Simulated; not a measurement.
**Magnetic state of SrFeO3 from several starts**

Does SrFeO3 prefer parallel or opposed moments?

Program: an electronic-structure code. Level of theory: PBEsol with U = 4.5 eV on Fe d; plane-wave spin-polarised DFT, collinear, PAW, self-consistent single point; PAW set soft_1. Results are calculated unless marked as measured.

**What experiment says.**

For SrFeO3, cubic perovskite (floating-zone crystal annealed at 5 kbar oxygen, 2 K), “Neutron diffraction study of spin and charge ordering in SrFeO(3-delta)” (2012, arxiv:1207.0921) gives, by single-crystal neutron diffraction: moment (ordered Fe4+ moment in helical phase I) 2.96 ± 0.012 μB.

**1. The structure**

The structure is cubic, space group Pm-3m (No. 221). Conventional cell: a = 3.829 Å, b = 3.829 Å, c = 3.829 Å, α = 90.00°, β = 90.00°, γ = 90.00°. Nearest to Sr lie 12 O at 2.71 Å. Nearest to Fe lie 6 O at 1.91 Å. Nearest to O lie 2 Fe at 1.91 Å and 4 Sr at 2.71 Å. Farther neighbours and most contacts between anions are not listed.

Coordinates:

```cif
data_structure
_symmetry_space_group_name_H-M 'P 1'
_symmetry_Int_Tables_number 1
_cell_length_a 3.8288
_cell_length_b 3.8288
_cell_length_c 3.8288
_cell_angle_alpha 90.000
_cell_angle_beta 90.000
_cell_angle_gamma 90.000
_cell_volume 56.13
loop_
_atom_site_label
_atom_site_type_symbol
_atom_site_fract_x
_atom_site_fract_y
_atom_site_fract_z
_atom_site_occupancy
Sr1 Sr 0.00000 0.00000 0.00000 1
Fe2 Fe 0.50000 0.50000 0.50000 1
O3 O 0.00000 0.50000 0.50000 1
O4 O 0.50000 0.00000 0.50000 1
O5 O 0.50000 0.50000 0.00000 1
```

**2. Order 1, typed as ferro +**

The first start has every moment pointing the same way.

The input, input.yaml:

```yaml
crystal:
  lattice:
    - [3.8288137933, 0.0, 0.0]
    - [0.0, 3.8288137933, 0.0]
    - [0.0, 0.0, 3.8288137933]
  atoms:
    - { symbol: Sr, position: [0.0, 0.0, 0.0] }
    - { symbol: Fe, position: [0.5, 0.5, 0.5], spin: 4.0 }
    - { symbol: O, position: [0.0, 0.5, 0.5] }
    - { symbol: O, position: [0.5, 0.0, 0.5] }
    - { symbol: O, position: [0.5, 0.5, 0.0] }
magnetization:
  spin_polarized: true
kpoints:
  mp_grid: { grid: [8, 8, 8] }
hamiltonian:
  xc: pbesol
  hubbard:
    sites: [{ species: Fe, l: d, u_eff: 4.5 }]
    projectors: ortho-atomic
  pseudopotentials: { kind: paw, paw: { folder: soft_1 }, xc_functional: pbe }
scf:
  occupations: { method: fermi_dirac, width: 0.05 }
checkpoint:
  write: ground.run
  compress: false
  write_wavefunctions: false
  write_every: 100000
```

The run is started by

```sh
dft run input.yaml --threads 4 --pin off --max-ram 8192MiB --backend cpu --events-out ev --progress --plain --runs-dir out
```

Numbers of over 12 decimals in the logs are rounded to 6 here.

Output:

```text
Engine: dft, x86_64-unknown-linux-gnu
Pseudopotentials: kind: paw
Pseudopotential: Sr, paw, valence charge 10, recommended cutoff 420 eV (normal), soft_1/Sr.paw
Pseudopotential: Fe, paw, valence charge 16, recommended cutoff 420 eV (normal), soft_1/Fe.paw
Pseudopotential: O, paw, valence charge 6, recommended cutoff 420 eV (normal), soft_1/O.paw
Functional definition: PBEsol
  exchange = pbesol_x
  correlation = pbesol_c
Crystal: 5 atoms, lattice volume = 56.130 Å³
Basis set: ecut = 420 eV, 1045 PW (Γ)
Bands: 29, of which v1, the nominal top of the filled ones, is band 22 counted from 1 (21 counted from 0)
Symmetry: 48 space group operations
Space group: Pm-3m (ITA 221), of the structure as read, at distance tolerance 3.8e-5 Å
Magnetic group: BNS 221.92 (UNI 1594), of the structure as read, at distance tolerance 3.8e-5 Å
k-points: 35 of 512
Non-local potential: Sr, projectors of the file, l = 0: 3, l = 1: 2, l = 2: 2
Non-local potential: Fe, projectors of the file, l = 0: 3, l = 1: 2, l = 2: 3, l = 3: 1
Non-local potential: O, projectors of the file, l = 0: 2, l = 1: 2, l = 2: 1
PAW form: soft (Blöchl's): semilocal exchange-correlation on the pseudo side does not see the compensation charge
PAW frozen core: Sr, regenerated for the run's functional, and the local potential with it (the file was generated under x = pbe(κ = 0.804, μ = 0.219515), c = pbe(β = 0.066725))
PAW frozen core: Fe, regenerated for the run's functional, and the local potential with it (the file was generated under x = pbe(κ = 0.804, μ = 0.219515), c = pbe(β = 0.066725))
PAW frozen core: O, regenerated for the run's functional, and the local potential with it (the file was generated under x = pbe(κ = 0.804, μ = 0.219515), c = pbe(β = 0.066725))
PAW one-centre angular grid: Sr, 110 points (default); XC on 64 Gauss nodes
PAW one-centre angular grid: Fe, 590 points (default); XC on 64 Gauss nodes
PAW one-centre angular grid: O, 110 points (default); XC on 64 Gauss nodes
Initial density: superposition of atomic densities (chi_scale 0.1, normalization cell, long waves kept (reshape's long-wave potential 0.00 eV rms))
Starting moments: Σ|m| = 4 μB on 1 of 5 sites
Initial wavefunctions: pseudopotential atomic-orbital guess
Functional: x = pbesol(κ = 0.804, μ = 0.123457), c = pbesol(β = 0.046)
SCF iter   1: F=—  HF=-9623.590629 eV  |F-HF|=—  |Δ(HF+E_count)|=         —  Δρ=3.63e-2 (↑3.63e-2 ↓3.43e-2)  dr2=2.17e0  dr2_m=1.21e-1  M=4.000 μB ∫|m|=4.209 μB  β_m=1.00  ethr=3.10e-3  ⟨swp⟩=8.1  Hψ=10285  notcnv=0
preconditioner: auto → Resta (q_TF=auto, 2.620 Å⁻¹)  ε∞=5.9  [insulator: Δε(μ)=0.128 eV  Ē_g=13.110 eV  σ=0.050 eV  W_gap=0.55  n_scr=18 (ndim 8)  ℏωp=28.9 eV  f_vac=0.000  D(μ)=0.41/eV (n_scr^D=0)  ε∞_Penn≈5.9]
spin=Collinear: Resta preconditioning applied to the charge; magnetization (m = ρ↑ − ρ↓) channel mixes plain (no charge-response kernel on spin).
SCF iter   2: F=—  HF=-9623.541324 eV  |F-HF|=—  |Δ(HF+E_count)|=   4.93e-2  Δρ=2.15e-2 (↑2.02e-2 ↓2.15e-2)  dr2=1.20e0  dr2_m=4.98e-3  M=4.000 μB ∫|m|=4.263 μB  β_m=1.00  ethr=3.10e-3  ⟨swp⟩=2.2  Hψ=2950  notcnv=0  defer=131
preconditioner: auto → Kerker (q_TF=auto, 2.620 Å⁻¹)  [metal: Δε(μ)=0.109 eV  Ē_g=13.312 eV  σ=0.050 eV  W_gap=0.46  n_scr=18 (ndim 8)  ℏωp=28.9 eV  f_vac=0.000  D(μ)=0.43/eV (n_scr^D=0)]
spin=Collinear: Kerker preconditioning applied to the charge; magnetization (m = ρ↑ − ρ↓) channel mixes plain (no charge-response kernel on spin).
SCF iter   3: F=—  HF=-9623.457005 eV  |F-HF|=—  |Δ(HF+E_count)|=   8.43e-2  Δρ=1.00e-2 (↑1.00e-2 ↓9.06e-3)  dr2=3.04e-1  dr2_m=8.15e-4  M=4.000 μB ∫|m|=4.250 μB  β_m=0.30  ethr=2.73e-3  ⟨swp⟩=2.7  Hψ=3196  notcnv=0  defer=131
SCF iter   4: F=—  HF=-9623.437554 eV  |F-HF|=—  |Δ(HF+E_count)|=   1.95e-2  Δρ=6.45e-3 (↑6.45e-3 ↓5.33e-3)  dr2=5.96e-2  dr2_m=2.60e-3  M=4.001 μB ∫|m|=4.232 μB  β_m=0.30  ethr=6.90e-4  ⟨swp⟩=2.7  Hψ=3615  notcnv=0  defer=132
SCF iter   5: F=—  HF=-9623.451137 eV  |F-HF|=—  |Δ(HF+E_count)|=   1.36e-2  Δρ=5.06e-3 (↑3.28e-3 ↓5.06e-3)  dr2=1.03e-2  dr2_m=5.54e-3  M=4.002 μB ∫|m|=4.216 μB  β_m=0.30  ethr=1.35e-4  ⟨swp⟩=2.2  Hψ=3806  notcnv=0  defer=136
SCF iter   6: F=—  HF=-9623.473044 eV  |F-HF|=—  |Δ(HF+E_count)|=   2.19e-2  Δρ=4.62e-3 (↑2.23e-3 ↓4.62e-3)  dr2=5.89e-3  dr2_m=5.36e-3  M=4.003 μB ∫|m|=4.206 μB  β_m=0.30  ethr=2.33e-5  ⟨swp⟩=2.1  Hψ=3133  notcnv=0  defer=136
SCF iter   7: F=—  HF=-9623.480804 eV  |F-HF|=—  |Δ(HF+E_count)|=   7.76e-3  Δρ=2.71e-3 (↑2.41e-3 ↓2.71e-3)  dr2=4.95e-4  dr2_m=3.23e-3  M=4.002 μB ∫|m|=4.201 μB  β_m=0.30  ethr=1.34e-5  ⟨swp⟩=2.3  Hψ=2938  notcnv=0  defer=136
SCF iter   8: F=—  HF=-9623.485810 eV  |F-HF|=—  |Δ(HF+E_count)|=   5.01e-3  Δρ=2.01e-3 (↑2.01e-3 ↓1.98e-3)  dr2=8.82e-5  dr2_m=2.00e-3  M=4.002 μB ∫|m|=4.197 μB  β_m=0.30  ethr=1.13e-6  ⟨swp⟩=2.2  Hψ=2981  notcnv=0  defer=136
SCF iter   9: F=—  HF=-9623.488513 eV  |F-HF|=—  |Δ(HF+E_count)|=   2.70e-3  Δρ=1.72e-3 (↑1.72e-3 ↓1.30e-3)  dr2=1.10e-4  dr2_m=1.17e-3  M=4.002 μB ∫|m|=4.194 μB  β_m=0.30  ethr=2.00e-7  ⟨swp⟩=2.0  Hψ=3671  notcnv=0  defer=136
SCF iter  10: F=—  HF=-9623.489833 eV  |F-HF|=—  |Δ(HF+E_count)|=   1.32e-3  Δρ=1.38e-3 (↑1.30e-3 ↓1.38e-3)  dr2=5.15e-6  dr2_m=9.21e-4  M=4.002 μB ∫|m|=4.190 μB  β_m=0.30  ethr=2.00e-7  ⟨swp⟩=2.0  Hψ=2512  notcnv=0  defer=135
Mixer restart at iter 10: flushing history
spin-set hold released at iteration 10 (site moments contracting): the magnetisation degrees of freedom join the quasi-Newton model from the next iteration; the mixer history was flushed
SCF iter  11: F=—  HF=-9623.490588 eV  |F-HF|=—  |Δ(HF+E_count)|=   7.54e-4  Δρ=1.16e-3 (↑1.09e-3 ↓1.16e-3)  dr2=5.25e-6  dr2_m=6.49e-4  M=4.002 μB ∫|m|=4.188 μB  β_m=0.61  ethr=1.17e-8  ⟨swp⟩=2.0  Hψ=3529  notcnv=0  defer=135
SCF iter  12: F=—  HF=-9623.491659 eV  |F-HF|=—  |Δ(HF+E_count)|=   1.07e-3  Δρ=4.52e-4 (↑1.86e-4 ↓4.52e-4)  dr2=5.40e-5  dr2_m=5.03e-5  M=4.002 μB ∫|m|=4.178 μB  β_m=0.82  ethr=1.17e-8  ⟨swp⟩=3.1  Hψ=4364  notcnv=0  defer=134
SCF iter  13: F=—  HF=-9623.491716 eV  |F-HF|=—  |Δ(HF+E_count)|=   5.72e-5  Δρ=3.95e-4 (↑3.04e-4 ↓3.95e-4)  dr2=2.05e-4  dr2_m=2.48e-6  M=4.002 μB ∫|m|=4.177 μB  β_m=0.61  ethr=1.17e-8  ⟨swp⟩=2.5  Hψ=3966  notcnv=0  defer=134
SCF iter  14: F=—  HF=-9623.491679 eV  |F-HF|=—  |Δ(HF+E_count)|=   3.66e-5  Δρ=1.96e-5 (↑1.96e-5 ↓1.65e-5)  dr2=7.56e-7  dr2_m=7.25e-8  M=4.002 μB ∫|m|=4.176 μB  β_m=0.72  ethr=1.17e-8  ⟨swp⟩=2.0  Hψ=3452  notcnv=0  defer=134
SCF iter  15: F=—  HF=-9623.491679 eV  |F-HF|=—  |Δ(HF+E_count)|=   1.76e-7  Δρ=2.15e-5 (↑1.09e-5 ↓2.15e-5)  dr2=3.81e-7  dr2_m=3.09e-8  M=4.002 μB ∫|m|=4.176 μB  β_m=0.86  ethr=1.72e-9  ⟨swp⟩=2.3  Hψ=2734  notcnv=0  defer=134
iter 16 met the thresholds in force, and the SCF goes on: an eigenvalue changes by 0.71 meV, over its tolerance of 0.50 meV (output.eigenvalues, Limitations)
SCF iter  16: F=-9623.491679 eV  HF=-9623.491680 eV  |F-HF|=5.45e-8  |Δ(HF+E_count)|=   1.98e-8  Δρ=7.93e-6 (↑5.40e-6 ↓7.93e-6)  dr2=7.42e-8  dr2_m=3.35e-9  M=4.002 μB ∫|m|=4.176 μB  β_m=0.81  ethr=2.27e-10  ⟨swp⟩=1.5  Hψ=4711  notcnv=0
SCF iter  17: F=-9623.491679 eV  HF=-9623.491680 eV  |F-HF|=6.97e-9  |Δ(HF+E_count)|=   9.07e-9  Δρ=1.39e-6 (↑1.25e-6 ↓1.39e-6)  dr2=9.22e-9  dr2_m=1.31e-10  M=4.002 μB ∫|m|=4.176 μB  ethr=1.69e-10  ⟨swp⟩=1.0  Hψ=5633  notcnv=0
SCF 1 converged in 17 iterations: F = -9623.491679 eV  dr2 = 9.22e-9
  greatest PAW one-centre occupation: 1.001 electrons in one spin orbital (limit 2), on the Fe atom at site 1 (counted from 0), in its partial waves of l = 0
SCF converged after 17 iterations
an eigenvalue changed by more than its tolerance at an iteration that met the thresholds in force, so the SCF went on 1 time: the last check found none over its tolerance
Magnetization: 4.0020 μB (24.0010 up, 19.9990 down)
Absolute magnetization: 4.1932 μB (∫|ρ↑−ρ↓|, with the PAW one-centre terms)
Spin contamination: 0.1645 ħ² per cell (⟨S²⟩ above its minimum at these occupations)
Per-site moments (μB) at R_I (Å): [(0.00856638, 1.116794), (3.396884, 0.789693), (0.066257, 0.789693), (0.066257, 0.789693), (0.066257, 0.789693)]
Free energy (F): -9623.491679 eV
Harris-Foulkes:  -9623.491680 eV  (|F-HF|=6.97e-9)
Internal energy: -9623.487452 eV  (E = F + TS)
E sigma→0 (E₀):  -9623.489566 eV
Entropy (-TS):   -0.004228 eV (-0.846 meV/atom)
Fermi energy:    10.700099 eV
--- Per-component energies (eV) ---
  E_band       = -373.758110
  E_kinetic    = 1060.359394
  E_local      = -4391.648435  (includes V_loc(G=0)·N_el)
  E_nonlocal   = 678.000520
  E_hartree    = 1670.383436
  E_xc         = -496.537165
  E_vxc        = -570.387621  (∫ρ·V_xc dr)
  E_hubbard    = 2.480051  (on-site DFT+U / exact-exchange correction)
  E_vhub       = -8.434661  (the Hubbard potential's part of the band-sum identity)
  E_paw        = -4453.938390  (= ΣΔE_a)
  E_vpaw       = -482.410895  (= ΣTr[D̂ρ^β])
  E_aug_tail   = 0.001607  (compensation charges beyond the density's cutoff)
  E_ewald      = -3693.007883
  E_core_change = 0.419414  (= ΣΔE_core)
  E_smearing   = -0.004228  (= −TS)
  E_closure    = -0.000000  (closes the sum)
  Σ components = -9623.491679   (vs F -9623.491679, Δ=0.00e0)
Occupation matrices written to <dir>
```

The job ended after 3.9 s (4 threads of Intel Xeon Platinum 8259CL at 2.50GHz (Skylake/Cascade Lake), shared host; peak memory 0.46 GiB; 13 s of CPU time).

Site moment by atom:

```
atom  site moment (μB)
 Sr1              0.01
 Fe2              3.40
  O3              0.07
  O4              0.07
  O5              0.07
```

The run ends ferromagnetic, with moments up to 3.40 μB.

**3. Run 2 (antiferro q=(1/2,1/2,1/2) +−)**

Wavevectors q are in fractions of the reciprocal vectors of the first cell as typed.

Opposed moments come next; the k mesh has the same density, so that energies compare.

To compare like with like, the orbital state of the lowest run so far is carried over.

The cell is doubled to 10 atoms to hold this order.

The input, input.yaml:

```yaml
crystal:
  lattice:
    - [7.6576275866, 0.0, 0.0]
    - [3.8288137933, 3.8288137933, 0.0]
    - [3.8288137933, 0.0, 3.8288137933]
  atoms:
    - { symbol: Sr, position: [0.0, 0.0, 0.0] }
    - { symbol: Sr, position: [0.5, 0.0, 0.0] }
    - { symbol: Fe, position: [0.75, 0.5, 0.5], spin: 4.0 }
    - { symbol: Fe, position: [0.25, 0.5, 0.5], spin: -4.0 }
    - { symbol: O, position: [0.5, 0.5, 0.5] }
    - { symbol: O, position: [0.0, 0.5, 0.5] }
    - { symbol: O, position: [0.0, 0.0, 0.5] }
    - { symbol: O, position: [0.5, 0.0, 0.5] }
    - { symbol: O, position: [0.0, 0.5, 0.0] }
    - { symbol: O, position: [0.5, 0.5, 0.0] }
magnetization:
  spin_polarized: true
kpoints:
  mp_grid: { grid: [4, 8, 8] }
hamiltonian:
  xc: pbesol
  hubbard:
    occupation_matrices:
      a1_more:
        matrix:
          - [0.8827, 0.0, 0.0, 0.0, 0.0]
          - [0.0, 0.9975, 0.0, 0.0, 0.0]
          - [0.0, 0.0, 0.9975, 0.0, 0.0]
          - [0.0, 0.0, 0.0, 0.8827, 0.0]
          - [0.0, 0.0, 0.0, 0.0, 0.9975]
      a1_less:
        matrix:
          - [0.3204, 0.0, 0.0, 0.0, 0.0]
          - [0.0, 0.1849, 0.0, 0.0, 0.0]
          - [0.0, 0.0, 0.1849, 0.0, 0.0]
          - [0.0, 0.0, 0.0, 0.3204, 0.0]
          - [0.0, 0.0, 0.0, 0.0, 0.1849]
    sites:
      - { site: 2, l: d, u_eff: 4.5, starting_ns: [{ spin: up, occupation_matrix: a1_more }, { spin: down, occupation_matrix: a1_less }] }
      - { site: 3, l: d, u_eff: 4.5, starting_ns: [{ spin: up, occupation_matrix: a1_less }, { spin: down, occupation_matrix: a1_more }] }
    projectors: ortho-atomic
  pseudopotentials: { kind: paw, paw: { folder: soft_1 }, xc_functional: pbe }
scf:
  occupations: { method: fermi_dirac, width: 0.05 }
  lower_state_search: "off"
checkpoint:
  write: ground.run
  compress: false
  write_wavefunctions: false
  write_every: 100000
```

Output:

```text
[...]
Crystal: 10 atoms, lattice volume = 112.259 Å³
Basis set: ecut = 420 eV, 2133 PW (Γ)
Bands: 58, of which v1, the nominal top of the filled ones, is band 44 counted from 1 (43 counted from 0)
Symmetry: 48 space group operations
[...]
k-points: 19 of 256
[...]
Starting moments: Σ|m| = 8 μB on 2 of 10 sites
Starting magnetic order: antiferromagnet; a translation exchanges its spin sublattices: spin-degenerate at every k-point
[...]
SCF iter   1: F=—  HF=-19246.771580 eV  |F-HF|=—  |Δ(HF+E_count)|=         —  Δρ=3.75e-2 (↑3.75e-2 ↓3.75e-2)  dr2=4.83e0  dr2_m=1.61e-1  M=0.000 μB ∫|m|=7.280 μB  β_m=1.00  ethr=3.10e-3  ⟨swp⟩=7.7  Hψ=4954  notcnv=0  defer=15
[...]
SCF iter  18: F=-19246.319653 eV  HF=-19246.319653 eV  |F-HF|=1.71e-8  |Δ(HF+E_count)|=   1.99e-7  Δρ=3.36e-6 (↑3.36e-6 ↓3.36e-6)  dr2=1.33e-8  dr2_m=5.03e-9  M=0.000 μB ∫|m|=7.366 μB  ethr=1.14e-10  ⟨swp⟩=2.0  Hψ=2853  notcnv=0
SCF 1 converged in 18 iterations: F = -19246.319653 eV  dr2 = 1.33e-8
[...]
SCF converged after 18 iterations
Magnetization: 0.0000 μB (44.0000 up, 44.0000 down)
Absolute magnetization: 7.3738 μB (∫|ρ↑−ρ↓|, with the PAW one-centre terms)
[...]
Per-site moments (μB) at R_I (Å): [(-5.085450977327373e-16, 1.116794), (4.879611871936097e-16, 1.116794), (3.268627, 0.789693), (-3.268627, 0.789693), (-4.3475133491458285e-16, 0.789693), (4.587893490938085e-16, 0.789693), (4.332804408261661e-17, 0.789693), (-7.326014641520963e-17, 0.789693), (8.925657919404977e-17, 0.789693), (-1.0574277234109611e-16, 0.789693)]
Free energy (F): -19246.319653 eV
[...]
Internal energy: -19246.275099 eV  (E = F + TS)
E sigma→0 (E₀):  -19246.297376 eV
Entropy (-TS):   -0.044554 eV (-4.455 meV/atom)
Fermi energy:    10.416994 eV
[...]
--- Specified on-site occupations, and those of the state reported ---
  electrons in the specified blocks: 11.9068 specified, 12.0070 found
  site 2 (l=d) ↓: largest change of an orbital's occupation 0.0775; electrons 1.1955 specified, 1.2752 found; spectral distance 0.1178
  site 3 (l=d) ↑: largest change of an orbital's occupation 0.0775; electrons 1.1955 specified, 1.2752 found; spectral distance 0.1178
[...]
Occupation matrices written to <dir>
```

The job ended after 5.4 s (4 threads; peak memory 0.66 GiB).

Site moment by atom:

```
atom  site moment (μB)
 Sr1              0.00
 Sr2              0.00
 Fe3              3.27
 Fe4             -3.27
  O5              0.00
  O6              0.00
  O7              0.00
  O8              0.00
  O9              0.00
 O10              0.00
```

The run ends antiferromagnetic, with moments up to 3.27 μB, 66.4 meV an atom above the first run in free energy.

**4. Start 3: antiferro q=(0,1/2,1/2) +−**

A self-consistent run from these starting moments shows which magnetic state they lead to.

To compare like with like, the orbital state of the lowest run so far is carried over.

The cell is doubled to 10 atoms to hold this order.

This run holds the same structure in another cell (a 7.658 → 3.829 Å, b 5.415 → 7.658 Å, α 60.0 → 45.0°, β 45.0 → 90.0°, γ 45.0 → 90.0°).

input.yaml, the sections that differ from step 3:

```yaml
crystal:
  lattice:
    - [3.8288137933, 0.0, 0.0]
    - [0.0, 7.6576275866, 0.0]
    - [0.0, 3.8288137933, 3.8288137933]
  atoms:
    - { symbol: Sr, position: [0.0, 0.0, 0.0] }
    - { symbol: Sr, position: [0.0, 0.5, 0.0] }
    - { symbol: Fe, position: [0.5, 0.0, 0.5], spin: 4.0 }
    - { symbol: Fe, position: [0.5, 0.5, 0.5], spin: -4.0 }
    - { symbol: O, position: [0.0, 0.0, 0.5] }
    - { symbol: O, position: [0.0, 0.5, 0.5] }
    - { symbol: O, position: [0.5, 0.75, 0.5] }
    - { symbol: O, position: [0.5, 0.25, 0.5] }
    - { symbol: O, position: [0.5, 0.25, 0.0] }
    - { symbol: O, position: [0.5, 0.75, 0.0] }
kpoints:
  mp_grid: { grid: [8, 4, 8] }
# magnetization, hamiltonian, scf, checkpoint: as in step 3
```

Output:

```text
[...]
Crystal: 10 atoms, lattice volume = 112.259 Å³
Basis set: ecut = 420 eV, 2137 PW (Γ)
Bands: 58, of which v1, the nominal top of the filled ones, is band 44 counted from 1 (43 counted from 0)
Symmetry: 16 space group operations
[...]
k-points: 45 of 256
[...]
Starting moments: Σ|m| = 8 μB on 2 of 10 sites
[...]
Free energy (F): -19246.633412 eV
[...]
Internal energy: -19246.610069 eV  (E = F + TS)
E sigma→0 (E₀):  -19246.621741 eV
Entropy (-TS):   -0.023343 eV (-2.334 meV/atom)
Fermi energy:    10.469138 eV
[...]
--- Specified on-site occupations, and those of the state reported ---
  electrons in the specified blocks: 11.9068 specified, 11.9814 found
[...]
Occupation matrices written to <dir>
[key lines of the parts left out:]
SCF converged after 17 iterations
Magnetization: 0.0000 μB (44.0000 up, 44.0000 down)
```

It took 9.7 s on 4 threads; peak memory 0.83 GiB.

Site moment by atom:

```
atom  site moment (μB)
 Sr1              0.00
 Sr2              0.00
 Fe3              3.30
 Fe4             -3.30
  O5              0.04
  O6             -0.04
  O7              0.00
  O8              0.00
  O9              0.00
 O10              0.00
```

The run ends antiferromagnetic, with moments up to 3.30 μB, 35.0 meV an atom above the first run in free energy.

(Continued in part 2 of 2.)

[Logs and program files are shortened in this print: banners, set-up blocks, solver, clock and traceback lines can be left out without a mark of their own.]

[Logs are printed without paths, hosts, clocks, repeated set-up lines and the standing remarks that a program may print on its own settings, such as how far it seeks lower states.]

[Hosts, paths, dates, database ids (printed as entryN), source tags and the programs' standing remarks are cut or masked in the printed files.]

[Where a cell is said to come from a database of computed structures, the database is the Materials Project.]
